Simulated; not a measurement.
# Where V_Mg puts its levels in the gap of Li6MgBr8 (Fm-3m), part 2 of 2

Wanted: the transition levels of a vacancy in Li6MgBr8 (Fm-3m), from a cell of 60 host atoms with 1 Mg taken out.

Place-levels on PBEsol runs: charge-transition levels and formation energies with image-charge correction and potential alignment at the atomic sites.

So far. Step 3 (Placing the levels, PBEsol): Under PBEsol the gap is 4.68 eV, (+1/0) 0.01, (0/−1) 0.38, (−1/−2) 0.83 eV.

### 3. Placing the levels, PBEsol (continued)

Chemical potentials of the elements' reference phases, run alike. Formation energies (elemental references), with the Fermi level at the valence top and at the conduction bottom (gap 4.68 eV):

```
charge  at valence top (eV)  at conduction bottom (eV)  correction included (eV)
    +1                 6.69                      11.37                     -0.10
     0                 6.70                       6.70                      0.00
    −1                 7.08                       2.40                      0.37
    −2                 7.91                      -1.44                      1.04
```

| Fermi level (eV) | lowest formation energy (eV) |
| --- | --- |
| 0.00 | 6.69 |
| 0.42 | 6.66 |
| 0.85 | 6.21 |
| 1.27 | 5.36 |
| 1.70 | 4.51 |
| 2.12 | 3.66 |
| 2.55 | 2.81 |
| 2.98 | 1.96 |
| 3.40 | 1.11 |
| 3.83 | 0.26 |
| 4.25 | -0.59 |
| 4.68 | -1.44 |

### 4. place-levels, r2SCAN

r2SCAN on the same structure is run to see how far the result rests on the functional, though not on the errors that semilocal functionals share; the sampling changes too, to one point at (¼, ¼, ¼), so differences hold both changes.

qm2.r2scan/input.yaml

```yaml
crystal:
  checkpoint: "../qm2.relax.run"
  host: checkpoint
total_charge: -2
basis:
  ecutwfc: 500
  xc_grid: 2
hamiltonian:
  xc: r2scan
kpoints:
  mp_grid: { grid: [1, 1, 1], shift: [0.25, 0.25, 0.25] }
scf:
  occupations: { method: fermi_dirac, width: 0.01 }
  max_iter: 60
output:
  forces: true
  eigenvalues: true
  charged_corrections:
    epsilon: 3.52
    static_epsilon: 11.03
    defect_position: [0.5, 0.0, 0.5]
checkpoint:
  write: "../qm2.r2scan.run"
  compress: false
  write_wavefunctions: false
  write_every: 100000
```

Wall time 16 s (4 threads of Intel Xeon 6975P-C (Granite Rapids), shared host); peak memory 2.4 GiB; 60 s of CPU time.

levels.r2scan.yaml

```yaml
host:
  run: host.r2scan.run
  levels_from: { run: edges.r2scan.run }
states: [qm2.r2scan.run, qm1_M1.r2scan.run, q0.r2scan.run, q0_M2.r2scan.run, qp1_M1.r2scan.run, qp1_M3.r2scan.run]
geometry_from:
  qm2.r2scan.run: qm2.relax.run
  qm1_M1.r2scan.run: qm1_M1.relax_smeared.run
  q0.r2scan.run: q0.relax_smeared.run
  q0_M2.r2scan.run: q0_M2.relax.run
  qp1_M1.r2scan.run: qp1_M1.relax.run
  qp1_M3.r2scan.run: qp1_M3.relax_smeared.run
  host.r2scan.run: host.relax.run
chemical_potentials:
  Mg:
    energy: -1926.408907
    dataset: "<sha256 of the dataset>"
```

On the command line:

```sh
dft place-levels levels.r2scan.yaml -- --threads 4 --pin off --max-ram 7536MiB
```

Numbers of over 12 decimals in the logs are rounded to 6 here.

The program printed:

```text
(+1/0) 0.041 eV above the valence edge, 5.607 eV under the conduction edge
(0/-1) 0.450 eV above the valence edge, 5.198 eV under the conduction edge
(-1/-2) 0.897 eV above the valence edge, 4.751 eV under the conduction edge
formation energy of charge +1: +7.192 eV with the Fermi level at the valence edge
formation energy of charge 0: +7.233 eV with the Fermi level at the valence edge
formation energy of charge -1: +7.683 eV with the Fermi level at the valence edge
formation energy of charge -2: +8.580 eV with the Fermi level at the valence edge
  edges by r2scan of host.levels_from (edges.r2scan.run), its mesh sampled to repeats of 38.35 Å (the valence edge +0.048 eV and the conduction edge -0.559 eV from those of the host's own run), gap 5.648 eV; the host is sampled to repeats of 15.34 Å
[... the lines on each state left out ...]
```

The job ended after 0.35 s (4 threads).

Under r2SCAN the gap is 5.65 eV, (+1/0) 0.04, (0/−1) 0.45, (−1/−2) 0.90 eV; the stage before (PBEsol, at other k-points) gave a gap of 4.68 eV and levels within 0.07 eV of these.

### 5. A changed set-up

In this try the input is made faulty on purpose, to show what that does.

Another version of the file is tried.

levels.try0.yaml is levels.point.yaml with these lines changed:

```diff
-states: [qm2.point.run, qm1_M1.point.run, q0.point.run, q0_M2.point.run, qp1_M1.point.run, qp1_M3.point.run]
+states: [qm2.relax.run, qm1_M1.point.run, q0.point.run, q0_M2.point.run, qp1_M1.point.run, qp1_M3.point.run]
-  qm2.point.run: qm2.relax.run
```

On the command line:

```sh
dft place-levels levels.try0.yaml -- --threads 4 --pin off --max-ram 7536MiB
```

The program printed:

```text
Error: states: the states of charge -2 and -1 were not made alike: the mesh or its shifts (kpoints.further_shifts), scf.occupations
```

Elapsed: 0.51 s, on 4 threads of Intel Xeon 6975P-C (Granite Rapids), shared host.

The change: a state from another k-mesh.

No levels were formed: the file was rejected.

### 6. A changed set-up

In this try the input is made faulty on purpose, to show what that does.

Another version of the file is tried.

levels.try1.yaml is levels.point.yaml with these lines changed:

```diff
-  Mg:
-    energy: -1912.053531
-    dataset: "<sha256 of the dataset>"
+  Mg: -1912.053531
```

On the command line:

```sh
dft place-levels levels.try1.yaml -- --threads 4 --pin off --max-ram 7536MiB
```

The program printed:

```text
Error: YAML parse error: error: line 14 column 3: chemical_potentials.Mg: expected a mapping of `energy` and `dataset` (the content sha256 that the runs behind the energy print of the element's pseudopotential file), got a number
  --> <input>:14:3
   |
12 |   host.point.run: host.relax.run
13 | chemical_potentials:
14 |   Mg: -1912.053531
   |   ^ chemical_potentials.Mg: expected a mapping of `energy` and `dataset` (the content sha256 that the runs behind the energy print of the element's pseudopotential file), got a number
15 | epsilon: 3.52
16 | static_epsilon: 11.03
   |
```

The job ended after 0.01 s (4 threads of Intel Xeon 6975P-C (Granite Rapids), shared host).

The change: chemical potentials as bare numbers.

No levels were formed: the file was rejected.

### 7. Side by side

Levels between neighbouring charges, in eV above each run's own valence top:

```csv
,gap (eV),(+1/0),(0/−1),(−1/−2),CPU time a state at this stage (restarts are quicker than cold starts)
"PBEsol, 2×2×2 shifted mesh",4.68,0.01,0.38,0.83,5.8 min
"r2SCAN on PBEsol structures, (¼, ¼, ¼)",5.65,0.04,0.45,0.90,3.5 min
```

### 8. Outcome

```yaml
gap_of_the_host: 4.68 eV (PBEsol)
level_plus_1_over_0: 0.01 eV above the valence top
level_0_minus_1: 0.38 eV above the valence top
level_minus_1_minus_2: 0.83 eV above the valence top
lowest_of_the_charges_placed_just_above_the_valence_top_0p02_ev: 0
lowest_of_the_charges_placed_just_below_the_conduction_bottom_0p02_ev: −2
lowest_formation_energy_at_mid_gap_of_the_charges_run_elemental_references: 3.23 eV
```

**Reading.** Of the charges placed (−2, −1, 0 and +1), the lowest changes at 0.38 eV (0/−1) and 0.83 eV (−1/−2) above the valence top, in a gap of 4.68 eV. (+1/0) lies 0.01 eV from a band edge, less than the doubt on such levels. Charges below −2 were not placed, so these runs say nothing of levels that involve them. States placed: +1 at 3 μB and 1 μB; 0 at 2 μB and 0 μB; −1 at 1 μB; −2 at 0 μB. Other spin states or structures, where not listed, weren't placed. Keep in mind: PBEsol makes the gap too small and tends to spread out bound carriers.

[Logs are printed without paths, hosts, clocks, repeated set-up lines and the standing remarks that a program may print on its own settings, such as how far it seeks lower states.]

[Hosts, paths, dates, database ids (printed as entryN), source tags and the programs' standing remarks are cut or masked in the printed files.]

[Where a table of states has a column of steps, it counts the stored structures, which are thinned; the runs took as many ionic steps or more.]

[A defect's name tells the site on which it was built; relaxed atoms can leave that site.]

[For some hosts the program warned that the k-mesh of the response run may be too coarse for force constants and the static dielectric constant; such warnings are not shown here.]
